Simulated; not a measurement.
# AgI (Fm-3m): phonons and vibrational spectra

How does AgI (Fm-3m) vibrate, and is this structure a minimum?

Method: DFT LDA, scalar-relativistic, plane waves, PAW; PAW set soft_1.

This is a report of a sequence of runs, with most program output left out.

### Step 1. The structure

The structure is cubic, space group Fm-3m (No. 225). Conventional cell: a = 6.169 Å, b = 6.169 Å, c = 6.169 Å, α = 90.00°, β = 90.00°, γ = 90.00°. Nearest to Ag lie 6 I at 3.08 Å. I has 6 Ag at 3.08 Å nearest. Farther neighbours and most contacts between anions are not listed.

As a file:

```cif
data_structure
_symmetry_space_group_name_H-M 'P 1'
_symmetry_Int_Tables_number 1
_cell_length_a 4.3621
_cell_length_b 4.3621
_cell_length_c 4.3621
_cell_angle_alpha 60.000
_cell_angle_beta 60.000
_cell_angle_gamma 60.000
_cell_volume 58.69
loop_
_atom_site_label
_atom_site_type_symbol
_atom_site_fract_x
_atom_site_fract_y
_atom_site_fract_z
_atom_site_occupancy
Ag1 Ag 0.00000 0.00000 0.00000 1
I2 I 0.50000 0.50000 0.50000 1
```

### Step 2. Relaxation, smearing width 0.02 eV

Harmonic phonons are second derivatives at a point where the forces vanish, and they are wanted at zero stress, so atoms and cell are relaxed first.

File input.yaml:

```yaml
crystal:
  lattice:
    - [0.0, 3.0845, 3.0845]
    - [3.0845, 0.0, 3.0845]
    - [3.0845, 3.0845, 0.0]
  atoms:
    - { symbol: Ag, position: [0.0, 0.0, 0.0] }
    - { symbol: I, position: [0.5, 0.5, 0.5] }
kpoints:
  mp_grid: { grid: [10, 10, 10] }
hamiltonian:
  xc: lda
  pseudopotentials: { kind: paw, paw: { folder: soft_1 }, xc_functional: pbe }
scf:
  occupations: { method: gaussian, width: 0.02 }
output:
  forces: true
  stress: true
  eigenvalues: true
relax:
  adjacent_minimum: "off"
  f_tol: 0.005
  max_steps: 80
  cell: { stress_tol: 0.05 }
```

The run is started by

```bash
$ dft run input.yaml --threads 4 --pin off --max-ram 10240MiB --backend cpu --events-out ev --progress --plain --runs-dir out
```

Wall time 4.2 s (4 threads of Arm Neoverse V1, shared host); peak memory 0.38 GiB.

The steps of the relaxation:

| step | energy less that of the first step (eV) | largest force component (eV/Å) | pressure (GPa) | volume (Å³) |
| --- | --- | --- | --- | --- |
| 1 | 0.0000 | 0.0000 | -5.22 | 58.69 |
| 2 | -0.1367 | 0.0000 | 1.11 | 50.38 |
| 3 | -0.1393 | 0.0000 | -0.34 | 51.66 |
| 4 | -0.1397 | 0.0000 | -0.01 | 51.36 |
| 5* | -0.1381 | 0.0000 | -0.02 | 51.36 |

Relaxation steps marked * repeat the geometry before them on a plane-wave basis chosen anew for their cell, so energy and pressure can jump there.

Forces are held to the 48 operations that the run works with; a distortion that breaks them can't arise in this run.

| conventional cell, symmetrised | before | after | change |
| --- | --- | --- | --- |
| a (Å) | 6.169 | 5.900 | -4.4 % |
| b (Å) | 6.169 | 5.900 | -4.4 % |
| c (Å) | 6.169 | 5.900 | -4.4 % |
| volume (Å³/atom) | 29.35 | 25.68 | -12.5 % |

The relaxed structure:

```xyz
2
Lattice="0.0000 2.9502 2.9502 2.9502 0.0000 2.9502 2.9502 2.9502 0.0000" Properties=species:S:1:pos:R:3 pbc="T T T"
Ag    0.0000    0.0000    0.0000
I     2.9502    2.9502    2.9502
```

This step gave:

```
pressure           : -0.01949 GPa
gap on the k-mesh  : 0.1604 eV
volume per atom    : 25.68 Å³
direct gap on mesh : 2.542 eV
```

In this step the volume went from 29.35 to 25.68 Å³/atom.

### Step 3. Bringing the structure to rest, smearing width 0.01 eV

The relaxation is repeated from its end, on the mesh and smearing that suit the cell and gap now reached.

input.yaml, the sections that differ from step 2:

```yaml
crystal:
  lattice:
    - [0.0, 2.950207458, 2.950207458]
    - [2.950207458, 0.0, 2.950207458]
    - [2.950207458, 2.950207458, 0.0]
  atoms:
    - { symbol: Ag, position: [0.0, 0.0, 0.0] }
    - { symbol: I, position: [0.5, 0.5, 0.5] }
scf:
  occupations: { method: gaussian, width: 0.01 }
output:
  forces: true
  stress: true
  eigenvalues: true
  write_density: true
  write_potential: true
  elf: true
  volumetric_format: npy
# kpoints, hamiltonian, relax: as in step 2
```

The job ended after 1.9 s (4 threads; peak memory 0.36 GiB; 6.7 s of CPU time).

Little changed from the start: no atom moved by 0.005 Å and no cell edge by 0.1 %.

In this step the volume went from 25.68 to 25.68 Å³/atom.

### Step 4. Tight relaxation

Phonons need a cell at rest on their own settings, so the relaxation is repeated with tight tolerances on forces and stress on the k mesh and occupations of the first response run.

input.yaml, the sections that differ from step 3:

```yaml
kpoints:
  mp_grid: { grid: [12, 12, 12] }
output:
  forces: true
  stress: true
  eigenvalues: true
relax:
  adjacent_minimum: "off"
  f_tol: 0.001
  max_steps: 60
  cell: { stress_tol: 0.01 }
# crystal, hamiltonian, scf: as in step 3
```

The job ended after 4.3 s (4 threads; peak memory 0.39 GiB; 16 s of CPU time).

Little changed from the start: no atom moved by 0.005 Å and no cell edge by 0.1 %.

Numbers from this step:

| Property | Result |
| --- | --- |
| pressure | 1.19e-5 GPa |
| gap on the k-mesh | 0.1593 eV |
| volume per atom | 25.67 Å³ |
| direct gap on mesh | 2.544 eV |

The forces vanish by symmetry and the pressure is 0.000 GPa, within the tolerances set. The cell now holds 25.67 Å³/atom.

### Step 5. Zone-centre response

The zone centre comes first: it holds the modes that light can see, as far as symmetry allows. No field response is asked.

input.yaml, the sections that differ from step 4:

```yaml
crystal:
  lattice:
    - [0.0, 2.9498348938, 2.9498348938]
    - [2.9498348938, 0.0, 2.9498348938]
    - [2.9498348938, 2.9498348938, 0.0]
  atoms:
    - { symbol: Ag, position: [0.0, 0.0, 0.0] }
    - { symbol: I, position: [0.5, 0.5, 0.5] }
output:
  eigenvalues: true
phonons:
  method: dfpt
# kpoints, hamiltonian, scf: as in step 4
# relax: removed
```

Wall time 13 s (4 threads); peak memory 0.72 GiB; 50 s of CPU time.

This step gave:

| Quantity | Value |
| --- | --- |
| sum-rule residual before enforcement | 2.70e-5 eV/Å² |
| point group | m-3m |
| highest optical mode at the zone centre (no LO-TO term) | 74.41 cm⁻¹ |
| lowest optical zone-centre mode | 74.41 cm⁻¹ |

Without the LO-TO term. Patterns of degenerate modes are one choice out of their space. The modes at Γ (shares of kinetic energy by element, %):

| mode | frequency (cm⁻¹) | symmetry | Ag % | I % |
| --- | --- | --- | --- | --- |
| 1 | 0.0 | acoustic | 46 | 54 |
| 2 | 0.0 | acoustic | 46 | 54 |
| 3 | 0.0 | acoustic | 46 | 54 |
| 4 | 74.4 | T1u | 54 | 46 |
| 5 | 74.4 | T1u | 54 | 46 |
| 6 | 74.4 | T1u | 54 | 46 |

Displacements in mode 5 (74.4 cm⁻¹), the largest set to 1:
```
Ag1  0.00  0.00  1.00
I2   0.00  0.00 -0.85
```

Before it was imposed, the acoustic sum rule was missed by 2.7e-5 eV/Å². Small misses are needed for a sound result but don't prove that mesh and cutoff are converged. The lowest optical mode is real, 74.4 cm⁻¹.

### Step 6. The dispersion

Stability and thermal properties need the whole zone. Linear response on a 4×4×4 q mesh gives force constants as far as a supercell of that size would.

input.yaml: that of step 5 with these lines changed.

```diff
@@ -19 +19,8 @@
   method: dfpt
+  qmesh: [4, 4, 4]
+  temperatures: { t_max: 1000, t_step: 50 }
+  qpath:
+    path:
+      - [[0.0, 0.0, 0.0], [0.5, 0.0, 0.5], [0.625, 0.25, 0.625]]
+      - [[0.375, 0.375, 0.75], [0.0, 0.0, 0.0], [0.5, 0.5, 0.5], [0.5, 0.25, 0.75], [0.5, 0.0, 0.5]]
+    npoints: 10
```

It took 8.2 min on 4 threads; peak memory 4.1 GiB; 32 min of CPU time.

Numbers from this step:

```
sum-rule residual before enforcement                    : 4.21e-5 eV/Å²
lowest frequency on the path                            : -26.03 cm⁻¹
highest frequency on the path or at a solved wavevector : 118.7 cm⁻¹
lowest mode on the q mesh (acoustic modes at Γ apart)   : -26.03 cm⁻¹
```

Frequencies (cm⁻¹) solved at each irreducible wavevector; negative means imaginary. Frequencies by wavevector, by row:

| q in reciprocal lattice units | star | mode 1 | mode 2 | mode 3 | mode 4 | mode 5 | mode 6 |
| --- | --- | --- | --- | --- | --- | --- | --- |
| 0 0 0 | 1 | 0 | 0 | 0 | 74.4 | 74.4 | 74.4 |
| 0 0 0.25 | 8 | 32.3 | 32.3 | 67.1 | 69.8 | 69.8 | 110.9 |
| 0 0 -0.5 | 4 | -26 | -26 | 67.8 | 67.8 | 94.2 | 116.5 |
| 0 0.25 0.25 | 6 | 26.2 | 26.2 | 79.1 | 86.8 | 86.8 | 92.5 |
| 0 0.25 -0.5 | 24 | 41.5 | 57 | 63.3 | 80.6 | 91.9 | 114.2 |
| 0 0.25 -0.25 | 12 | 22.3 | 37.5 | 68.4 | 85.1 | 99.2 | 104.3 |
| 0 -0.5 -0.5 | 3 | 32.4 | 32.4 | 48.8 | 96.7 | 96.7 | 118.7 |
| 0.25 -0.5 -0.25 | 6 | 42.9 | 42.9 | 76.4 | 83.8 | 108.6 | 108.6 |

Interpolated from a 4×4×4 q mesh, with the LO-TO term (at Γ the limit along the path; where Γ stands inside the path, tables give the limit on arrival). Phonon branches along the path, in cm⁻¹:

| point | branch 1 | branch 2 | branch 3 | branch 4 | branch 5 | branch 6 |
| --- | --- | --- | --- | --- | --- | --- |
| Γ | 0 | 0 | 0 | 74 | 74 | 103 |
| halfway | 26 | 26 | 79 | 87 | 87 | 93 |
| X | 32 | 32 | 49 | 97 | 97 | 119 |
| halfway | 37 | 44 | 48 | 93 | 100 | 118 |
| U | 44 | 46 | 64 | 83 | 105 | 114 |
| jump to K | 44 | 46 | 64 | 83 | 105 | 114 |
| halfway | 28 | 32 | 66 | 77 | 90 | 104 |
| Γ | 0 | 0 | 0 | 74 | 74 | 103 |
| halfway | 32 | 32 | 67 | 70 | 70 | 111 |
| L | -26 | -26 | 68 | 68 | 94 | 116 |
| halfway | 39 | 54 | 67 | 78 | 90 | 115 |
| W | 43 | 43 | 76 | 84 | 109 | 109 |
| halfway | 36 | 48 | 55 | 93 | 101 | 116 |
| X | 32 | 32 | 49 | 97 | 97 | 119 |

Tetrahedra on a 20×20×20 mesh, mean over bins of 2 cm-1. Interpolated from a 4×4×4 q mesh. The phonon density of states by wavenumber; read off at these points:

| wavenumber (cm⁻¹) | phonon density of states (1/cm⁻¹/cell) |
| --- | --- |
| -27.0 | 0 |
| -21.0 | 0.00117 |
| -13.0 | 0.00158 |
| -7.0 | 0.00138 |
| 1.0 | 0.00175 |
| 7.0 | 0.00237 |
| 15.0 | 0.00588 |
| 21.0 | 0.0142 |
| 29.0 | 0.0456 |
| 35.0 | 0.0775 |
| 43.0 | 0.0851 |
| 49.0 | 0.0591 |
| 57.0 | 0.0203 |
| 63.0 | 0.0479 |
| 67.0 | 0.115 |
| 71.0 | 0.0717 |
| 77.0 | 0.0599 |
| 83.0 | 0.0979 |
| 85.0 | 0.0663 |
| 89.0 | 0.0810 |
| 91.0 | 0.0594 |
| 99.0 | 0.0440 |
| 105.0 | 0.0680 |
| 113.0 | 0.102 |
| 119.0 | 0.00159 |

Phonopy on the run's constants, 17x17x17 mesh, Gaussian sigma 2.0 cm-1. Interpolated from a 4×4×4 q mesh. Table of partial phonon density of states by wavenumber; read off at these points; values in 1/cm⁻¹/cell:

| wavenumber (cm⁻¹) | Ag | I |
| --- | --- | --- |
| -30.0 | 0 | 2.8e-5 |
| -25.0 | 0 | 9.9e-4 |
| -20.0 | 0 | 0.00163 |
| -15.0 | 1.0e-5 | 7.7e-4 |
| -10.0 | 3.0e-5 | 0.00258 |
| -5.0 | 2.0e-5 | 0.00191 |
| 0.0 | 9.8e-5 | 0.00220 |
| 5.0 | 5.0e-5 | 6.6e-4 |
| 10.0 | 5.8e-4 | 0.00154 |
| 15.0 | 0.00123 | 0.00521 |
| 20.0 | 0.00326 | 0.0100 |
| 25.0 | 0.00779 | 0.0183 |
| 30.0 | 0.0206 | 0.0334 |
| 33.4 | 0.0332 | 0.0423 |
| 35.0 | 0.0368 | 0.0418 |
| 40.0 | 0.0405 | 0.0367 |
| 41.8 | 0.0410 | 0.0346 |
| 45.0 | 0.0359 | 0.0282 |
| 50.0 | 0.0318 | 0.0189 |
| 55.0 | 0.0207 | 0.0134 |
| 60.0 | 0.0186 | 0.00867 |
| 65.0 | 0.0687 | 0.0180 |
| 67.0 | 0.0804 | 0.0199 |
| 70.0 | 0.0603 | 0.0196 |
| 75.0 | 0.0408 | 0.0209 |
| 80.0 | 0.0540 | 0.0247 |
| 81.7 | 0.0571 | 0.0257 |
| 85.0 | 0.0504 | 0.0268 |
| 90.0 | 0.0368 | 0.0274 |
| 95.0 | 0.0174 | 0.0298 |
| 100.0 | 0.0133 | 0.0323 |
| 105.0 | 0.0143 | 0.0443 |
| 110.0 | 0.0120 | 0.0557 |
| 113.1 | 0.0139 | 0.0754 |
| 115.0 | 0.0111 | 0.0678 |
| 120.0 | 9.2e-4 | 0.00596 |
| 125.0 | 0 | 7.0e-6 |

Second derivatives of the energy by pair, one row for each kind of neighbour of each atom listed. Each entry sums the pair over the periodic images of the supercell that the q mesh stands for, and in a polar crystal it holds the long-range dipole part too. Force constants by pair, by row:

| atom | neighbour | distance (Å) | third of the trace (eV/Å²) | along the pair's line (eV/Å²) |
| --- | --- | --- | --- | --- |
| Ag1 | itself | 0 | 1.975 | – |
| Ag1 | I | 2.95 | -0.2452 | -0.8119 |
| Ag1 | Ag | 4.172 | -0.0148 | -0.1723 |
| Ag1 | I | 5.109 | -1.00e-4 | 0.0488 |
| Ag1 | Ag | 5.9 | -0.0692 | -0.2106 |
| Ag1 | I | 6.596 | 0.0092 | 0.0531 |
| Ag1 | Ag | 7.226 | -0.0018 | -0.0195 |
| I2 | itself | 0 | 3.045 | – |
| I2 | Ag | 2.95 | -0.2452 | -0.8119 |
| I2 | I | 4.172 | -0.1567 | -0.8022 |
| I2 | Ag | 5.109 | -1.00e-4 | 0.0488 |
| I2 | I | 5.9 | 0.1103 | 0.1489 |
| I2 | Ag | 6.596 | 0.0092 | 0.0531 |
| I2 | I | 7.226 | -0.005 | -0.0149 |

Symmetry leaves 8 wavevectors to solve. The lowest mode among them, the acoustic zeros apart, lies at q = (0, 0, -0.5) and is imaginary, 26.0i cm⁻¹, so the energy falls along it.

### Step 7. Finite displacements in a supercell

Finite displacements in a 2×2×2 supercell give force constants from forces alone. They are exact at the wavevectors that the supercell holds, where they check the linear-response result.

input.yaml: that of step 6 with these lines changed.

```diff
@@ -18,4 +18,4 @@
 phonons:
-  method: dfpt
-  qmesh: [4, 4, 4]
+  method: fd
+  supercell: [2, 2, 2]
   temperatures: { t_max: 1000, t_step: 50 }
```

The job ended after 2.8 min (4 threads; peak memory 2.7 GiB).

Numbers from this step:

```yaml
atoms_in_the_supercell: 16
sum_rule_residual_before_enforcement: 4.09e-4 eV/Å²
lowest_frequency_on_the_path: -26.02 cm⁻¹
highest_optical_mode_at_the_zone_centre_no_lo_to_term: 74.42 cm⁻¹
lowest_optical_zone_centre_mode: 74.42 cm⁻¹
```

Interpolated from a 2×2×2 supercell, rough between the solved points, with the LO-TO term (at Γ the limit along the path; where Γ stands inside the path, tables give the limit on arrival). The phonon branches at the labelled points (cm⁻¹):

| point | branch 1 | branch 2 | branch 3 | branch 4 | branch 5 | branch 6 |
| --- | --- | --- | --- | --- | --- | --- |
| Γ | 0 | 0 | 0 | 74 | 74 | 103 |
| halfway | 21 | 21 | 77 | 85 | 85 | 86 |
| X | 32 | 32 | 49 | 97 | 97 | 119 |
| halfway | 32 | 42 | 48 | 93 | 98 | 116 |
| U | 30 | 46 | 61 | 83 | 100 | 110 |
| jump to K | 30 | 46 | 61 | 83 | 100 | 110 |
| halfway | 9 | 22 | 62 | 76 | 87 | 102 |
| Γ | 0 | 0 | 0 | 74 | 74 | 103 |
| halfway | -3 | -3 | 66 | 69 | 69 | 110 |
| L | -26 | -26 | 68 | 68 | 94 | 116 |
| halfway | 25 | 38 | 71 | 72 | 92 | 112 |
| W | 42 | 42 | 68 | 75 | 106 | 106 |
| halfway | 36 | 47 | 48 | 90 | 99 | 114 |
| X | 32 | 32 | 49 | 97 | 97 | 119 |

Tetrahedra on a 18×18×18 mesh, mean over bins of 2 cm-1. Interpolated from a 2×2×2 supercell, rough between the solved points. The phonon density of states by wavenumber; read off at these points:

wavenumber (cm⁻¹), phonon density of states (1/cm⁻¹/cell) and a bar:
```
    -27.0     0.0000 
    -21.0     0.0064 ##
    -13.0     0.0066 ##
     -7.0     0.0064 ##
      1.0     0.0077 ###
      7.0     0.0204 #######
     15.0     0.0309 ###########
     21.0     0.0373 #############
     29.0     0.0565 ###################
     33.0     0.0699 ########################
     35.0     0.0535 ##################
     43.0     0.0479 ################
     49.0     0.0165 ######
     57.0     0.0255 #########
     63.0     0.0873 ##############################
     71.0     0.0600 #####################
     77.0     0.0742 #########################
     83.0     0.0776 ###########################
     85.0     0.0598 ####################
     91.0     0.0852 #############################
     99.0     0.0551 ###################
    105.0     0.0561 ###################
    109.0     0.0876 ##############################
    113.0     0.0541 ###################
    119.0     0.0004
```

At Γ the two methods differ by at most 0.0 cm⁻¹.

### Step 8. Summary of results

- space group after relaxation (within 0.01 Å): Fm-3m
- volume per atom: 25.7 Å³
- gap on the k-mesh: 0.159 eV
- highest optical mode at the zone centre (no LO-TO term): 74.4 cm⁻¹
- lowest optical zone-centre mode: 74.4 cm⁻¹
- lowest mode on the q mesh (acoustic modes at Γ apart): -26.0 cm⁻¹
- highest frequency on the path or at a solved wavevector: 119 cm⁻¹
- imaginary modes on the 4×4×4 q mesh: yes

In words: Modes are clearly imaginary (beyond 10i cm⁻¹) at 1 of the 8 irreducible wavevectors, most at q = (0, 0, -0.5) (26.0i cm⁻¹), so this structure is not a minimum of the energy. Without the field, the optical modes at Γ form one degenerate level at 74 cm⁻¹. Finite displacements and linear response differ by 0.0 cm⁻¹ in the highest zone-centre mode. Spin-orbit coupling is left out, which can matter for the heavy elements here. The PAW files were made for PBE and serve the other functionals too. These are harmonic frequencies at zero temperature: anharmonic shifts, linewidths and thermal expansion are left out.

[Logs are printed without paths, hosts, clocks, repeated set-up lines and the standing remarks that a program may print on its own settings, such as how far it seeks lower states.]

[Hosts, paths, dates, database ids (printed as entryN), source tags and the programs' standing remarks are cut or masked in the printed files.]
